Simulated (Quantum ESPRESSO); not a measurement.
E(M) of RbFeF3. The structure is cubic, space group Pm-3m (No. 221). The conventional cell has a = 4.221 Å, b = 4.221 Å, c = 4.221 Å, α = 90.00°, β = 90.00°, γ = 90.00°. Nearest to Rb lie 12 F at 2.98 Å. Nearest to Fe lie 6 F at 2.11 Å. F has 2 Fe at 2.11 Å and 4 Rb at 2.98 Å nearest. Farther neighbours and most contacts between anions are not listed. The calculation used PBEsol; plane waves with GBRV 1.5 PBEsol potentials, no spin-orbit coupling (and 1 further level or step) in Quantum ESPRESSO 7.5, with GBRV 1.5 PBEsol, cutoff 544.23 eV, 6×6×6 k-mesh, 34 bands, fermi-dirac occupations, smearing width 0.136 eV, collinear spin, SCF threshold 1.00e-8, starting moments 0 4 0 0 0 μB in one of its runs. The moment of the free run is 4.00 μB a cell and the energy at zero total moment is 1889 meV a cell over the lowest. It took 11 runs, 3.2 min in all on 2 MPI ranks of Intel Xeon 6975P-C (Granite Rapids), shared host (the runs of this entry). At zero total moment the site moments vanish, so the 1889 meV a cell is the energy of forming them. The points show one minimum alone. The run is spin-polarised, with a total moment of 4.00 μB a cell (absolute 4.02). The cell holds one seeded atom, so opposed orders, which may lie lower, cannot form in it. No Hubbard term acts here. In such compounds local and semilocal functionals without one often delocalise the d electrons, and can shrink or lose moments and miss the size, sign and order of the couplings. The smearing term is large for its width, so states at the Fermi level are partly filled: at this level the cell is a metal or has a gap of a few widths at most.

```xyz
5
Lattice="4.2207 0.0000 0.0000 0.0000 4.2207 0.0000 0.0000 0.0000 4.2207" Properties=species:S:1:pos:R:3 pbc="T T T"
Rb    0.0000    0.0000    0.0000
Fe    2.1103    2.1103    2.1103
F     0.0000    2.1103    2.1103
F     2.1103    0.0000    2.1103
F     2.1103    2.1103    0.0000
```

[Logs and program files are shortened in this print: banners, set-up blocks, solver, clock and traceback lines can be left out without a mark of their own.]

[Logs are printed without paths, hosts, clocks, repeated set-up lines and the standing remarks that a program may print on its own settings, such as how far it seeks lower states.]

[Hosts, paths, dates, database ids (printed as entryN), source tags and the programs' standing remarks are cut or masked in the printed files.]

[Where a cell is said to come from a database of computed structures, the database is the Materials Project.]
